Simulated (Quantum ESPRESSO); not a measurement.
# Collinear magnetic orders of CaRhO3 with Quantum ESPRESSO, part 3 of 3

A self-consistent run ends on one state, which hangs on the start. Several orders of CaRhO3 are started in Quantum ESPRESSO and their energies compared.

Quantum ESPRESSO 7.5; PBE with U = 2 eV on Rh d (ortho-atomic projectors); plane waves with GBRV 1.5 PBE potentials, no spin-orbit coupling.

So far, absolute magnetization (μB): step 2 (start 1: ferro ++) 2.06; step 3 (run 2, typed as antiferro +−) 1.50.

### 5. An input with a fault

One input was spoiled on purpose, to see how the program answers.

File pw.in:

```
&CONTROL
  calculation = 'scf'
  prefix = 'pwscf'
  outdir = './tmp'
  pseudo_dir = './pseudo'
  disk_io = 'nowf'
/
&SYSTEM
  ibrav = 0
  nat = 10
  ntyp = 3
  ecutwfc = 40
  ecutrho = 280
  nbnd = 58
  occupations = 'smearing'
  smearing = 'fd'
  degauss = 0.00367493
  nspin = 2
  starting_magnetization(1) = 0
  starting_magnetization(2) = 0.0667
  starting_magnetization(3) = 0
/
&ELECTRONS
  conv_thr = 2d-08
  electron_maxstep = 50
  mixing_beta = 0.3
/
ATOMIC_SPECIES
Ca     40.0780 ca_pbe_v1.uspp.F.UPF
Rh    102.9055 rh_pbe_v1.4.uspp.F.UPF
O      15.9990 o_pbe_v1.2.uspp.F.UPF
CELL_PARAMETERS angstrom
   1.5565709103   -4.9009609359    0.0000000000
   1.5565709103    4.9009609359    0.0000000000
   0.0000000000    0.0000000000    7.2975860801
ATOMIC_POSITIONS crystal
Ca      0.7498370300    0.2501629700    0.2500000000
Ca      0.2501629700    0.7498370300    0.7500000000
Rh      0.0000000000    0.0000000000    0.5000000000
Rh      0.0000000000    0.0000000000    0.0000000000
O       0.0755089500    0.9244910500    0.2500000000
O       0.9244910500    0.0755089500    0.7500000000
O       0.3734113300    0.6265886700    0.4478044100
O       0.6265886700    0.3734113300    0.5521955900
O       0.3734113300    0.6265886700    0.0521955900
O       0.6265886700    0.3734113300    0.9478044100
K_POINTS automatic
1 1 1 0 0 0
HUBBARD {ortho-atomic}
U Rh-4d 2.0000
```

Run with:

```
$ OMP_NUM_THREADS=1 mpirun -n 4 pw.x -in pw.in > pw.out
```

Output:

```text
[banner, memory and clock lines left out]
Program PWSCF v.7.5 starts

     Message from routine setup:
     using ibrav=0 with symmetry is DISCOURAGED, use correct ibrav instead

     bravais-lattice index     =            0
     lattice parameter (alat)  =       9.7174  a.u.
     unit-cell volume          =     751.3737 (a.u.)^3
     number of atoms/cell      =           10
     number of atomic types    =            3
     number of electrons       =        86.00
     number of Kohn-Sham states=           58
     kinetic-energy cutoff     =      40.0000  Ry
     charge density cutoff     =     280.0000  Ry
     scf convergence threshold =      2.0E-08
     mixing beta               =       0.3000
     number of iterations used =            8  plain     mixing
     Exchange-correlation= SLA  PW   PBE  PBE
                           (   1   4   3   4   0   0   0)
     Hubbard projectors: ortho-atomic
     Hubbard parameters of DFT+U (Dudarev formulation) in eV:
     U(Rh-4d) =  2.0000

     Internal variables: lda_plus_u =T, lda_plus_u_kind = 0

     Internal variables: orbital_resolved =F, hub_pot_fix =F, apply_U = F

     [... lines left out ...]
     PseudoPot. # 1 for Ca read from file:
     ca_pbe_v1.uspp.F.UPF
     Pseudo is Ultrasoft + core correction, Zval = 10.0

     PseudoPot. # 2 for Rh read from file:
     rh_pbe_v1.4.uspp.F.UPF
     Pseudo is Ultrasoft + core correction, Zval = 15.0

     PseudoPot. # 3 for O  read from file:
     o_pbe_v1.2.uspp.F.UPF
     Pseudo is Ultrasoft + core correction, Zval =  6.0

     atomic species   valence    mass     pseudopotential
     Ca               10.00    40.07800     Ca( 1.00)
     Rh               15.00   102.90550     Rh( 1.00)
     O                 6.00    15.99900     O ( 1.00)

     Starting magnetic structure
     atomic species   magnetization
     Ca              0.000
     Rh              0.067
     O               0.000

      8 Sym. Ops., with inversion, found ( 4 have fractional translation)

   Cartesian axes

     site n.     atom                  positions (alat units)
         1        Ca     tau(   1) = (   0.3027046  -0.4762316   0.3547884  )
         2        Ca     tau(   2) = (   0.3027046   0.4762316   1.0643651  )
         3        Rh     tau(   3) = (   0.0000000   0.0000000   0.7095767  )
         4        Rh     tau(   4) = (   0.0000000   0.0000000   0.0000000  )
         5        O      tau(   5) = (   0.3027046   0.8091516   0.3547884  )
         6        O      tau(   6) = (   0.3027046  -0.8091516   1.0643651  )
         7        O      tau(   7) = (   0.3027046   0.2412994   0.6355032  )
         8        O      tau(   8) = (   0.3027046  -0.2412994   0.7836503  )
         9        O      tau(   9) = (   0.3027046   0.2412994   0.0740736  )
        10        O      tau(  10) = (   0.3027046  -0.2412994   1.3450799  )

     number of k points=     1  Fermi-Dirac smearing, width (Ry)=  0.0037

     Dense  grid:    59387 G-vectors     FFT dimensions: (  54,  54,  80)

     Smooth grid:    25645 G-vectors     FFT dimensions: (  40,  40,  60)

     Check: negative core charge=   -0.000002
     Generating pointlists ...
     new r_m :   0.1854 (alat units)  1.8018 (a.u.) for type    1
     new r_m :   0.1579 (alat units)  1.5347 (a.u.) for type    2
     new r_m :   0.1579 (alat units)  1.5347 (a.u.) for type    3

     Initial potential from superposition of free atoms

     starting charge      84.9889, renormalised to      86.0000

     negative rho (up, down):  6.023E-02 5.262E-02

     STARTING HUBBARD OCCUPATIONS:

     =================== HUBBARD OCCUPATIONS ===================
     ------------------------ ATOM    3 ------------------------
     Tr[ns(  3)] (up, down, total) =   5.00000  2.50000  7.50000
     Atomic magnetic moment for atom   3 =   2.50000
     [... lines left out ...]
     ------------------------ ATOM    4 ------------------------
     Tr[ns(  4)] (up, down, total) =   5.00000  2.50000  7.50000
     Atomic magnetic moment for atom   4 =   2.50000
     [... lines left out ...]
     Number of occupied Hubbard levels =   15.0000

     Atomic wfc used for Hubbard projectors are orthogonalized

     Starting wfcs are   68 randomized atomic wfcs

     Self-consistent Calculation

     iteration #  1     ecut=    40.00 Ry     beta= 0.30
     Davidson diagonalization with overlap
     ethr =  1.00E-02,  avg # of iterations =  2.0

     =================== HUBBARD OCCUPATIONS ===================
     ------------------------ ATOM    3 ------------------------
     Tr[ns(  3)] (up, down, total) =   3.58219  2.57482  6.15701
     Atomic magnetic moment for atom   3 =   1.00736
     [... lines left out ...]
     ------------------------ ATOM    4 ------------------------
     Tr[ns(  4)] (up, down, total) =   3.58219  2.57482  6.15701
     Atomic magnetic moment for atom   4 =   1.00736
     [... lines left out ...]
     Number of occupied Hubbard levels =   12.3140

     negative rho (up, down):  6.029E-02 5.725E-02

     total energy              =    -684.88201493 Ry
     estimated scf accuracy    <       4.40934968 Ry

     total magnetization       =     2.00 Bohr mag/cell
     absolute magnetization    =     2.31 Bohr mag/cell

     [... further iterations left out ...]

     iteration # 15     ecut=    40.00 Ry     beta= 0.30
     Davidson diagonalization with overlap
     ethr =  5.93E-11,  avg # of iterations =  3.0

     negative rho (up, down):  5.880E-02 6.318E-02

     Magnetic moment per site  (integrated on atomic sphere of radius R)
     atom   1 (R=0.185)  charge=  7.5816  magn=  0.0064
     atom   2 (R=0.185)  charge=  7.5816  magn=  0.0064
     atom   3 (R=0.158)  charge= 10.5282  magn=  0.4183
     atom   4 (R=0.158)  charge= 10.5282  magn=  0.4183
     atom   5 (R=0.158)  charge=  5.4337  magn=  0.2430
     atom   6 (R=0.158)  charge=  5.4337  magn=  0.2430
     atom   7 (R=0.158)  charge=  5.4143  magn=  0.0987
     atom   8 (R=0.158)  charge=  5.4143  magn=  0.0987
     atom   9 (R=0.158)  charge=  5.4143  magn=  0.0987
     atom  10 (R=0.158)  charge=  5.4143  magn=  0.0987

     End of self-consistent calculation

     =================== HUBBARD OCCUPATIONS ===================
     ------------------------ ATOM    3 ------------------------
     Tr[ns(  3)] (up, down, total) =   3.94847  3.45500  7.40347
     Atomic magnetic moment for atom   3 =   0.49347
     [... lines left out ...]
     ------------------------ ATOM    4 ------------------------
     Tr[ns(  4)] (up, down, total) =   3.94847  3.45500  7.40347
     Atomic magnetic moment for atom   4 =   0.49347
     [... lines left out ...]
     Number of occupied Hubbard levels =   14.8069

     [... lines left out ...]
     the Fermi energy is    11.6289 ev

!    total energy              =    -685.91570850 Ry
     estimated scf accuracy    <          9.4E-09 Ry
     smearing contrib. (-TS)   =      -0.00257860 Ry
     internal energy E=F+TS    =    -685.91312990 Ry

     The total energy is F=E-TS. E is the sum of the following terms:
     one-electron contribution =    -183.44097901 Ry
     hartree contribution      =     147.65399411 Ry
     xc contribution           =    -127.88412952 Ry
     ewald contribution        =    -522.45346145 Ry
     Hubbard energy            =       0.21144598 Ry

     total magnetization       =     2.00 Bohr mag/cell
     absolute magnetization    =     2.12 Bohr mag/cell

     convergence has been achieved in  15 iterations
```

Elapsed: 8.5 s, on 4 MPI ranks of AMD EPYC 9R45, shared host; peak memory 0.52 GiB.

The run converged, but its input is faulty, so its numbers are not to be trusted.

The fault in the input: one k-point for a small cell.

Side by side:

```tsv
quantity	this run	same start on sound input	difference
largest moment (μB)	0.41832	0.44301	-0.0247
magnetization (μB)	2	1.999	1.0e-3
absolute magnetization (μB)	2.116	2.055	0.0610
```

The two runs differ clearly in the largest moment: 0.418 μB against 0.443 μB.

### 6. Ranking

An order is kept where moments of 0.15 μB or more survive with the typed signs; meshes match where a doubled cell samples the same k points as the first cell.

Orders:

```tsv
start	final state	typed order kept	energy over the lowest (meV a seeded atom)	largest site moment (μB)	net moment (μB a cell of the first run)	mesh matched	CPU time (s)
ferro ++	ferromagnetic	yes	0	0.443	1.999	yes	400.4
antiferro +-	antiferromagnetic	yes	34.51	0.4149	0	yes	521
no spin polarisation	non-magnetic	-	88.31	0	0	yes	174.1
```

### 7. Occupations of the corrected shells in the lowest state

Occupations of the Hubbard shells:

```tsv
block	type	shell	spin	electrons	occupation numbers
3	Rh	4d	up	3.921	0.472 0.492 0.976 0.984 0.997
3	Rh	4d	down	3.398	0.455 0.487 0.597 0.886 0.974
4	Rh	4d	up	3.921	0.472 0.492 0.976 0.984 0.997
4	Rh	4d	down	3.398	0.455 0.487 0.597 0.886 0.974
```

### 8. Results

```
lowest state found                       : ferromagnetic (from ferro ++)
largest site moment                      : 0.443 μB
next state with moments                  : antiferromagnetic, 34.5 meV a seeded atom higher
state without moments (under the same U) : 88.3 meV a seeded atom higher
```

What this shows: Under a U the spinless run pays the Hubbard penalty of a partly filled shell, so its energy overstates what forming the moments gains. This is the lowest of 3 collinear or spinless starts, no proof of the ground state.

[Logs and program files are shortened in this print: banners, set-up blocks, solver, clock and traceback lines can be left out without a mark of their own.]

[Logs are printed without paths, hosts, clocks, repeated set-up lines and the standing remarks that a program may print on its own settings, such as how far it seeks lower states.]

[Hosts, paths, dates, database ids (printed as entryN), source tags and the programs' standing remarks are cut or masked in the printed files.]

[Where a cell is said to come from a database of computed structures, the database is the Materials Project.]
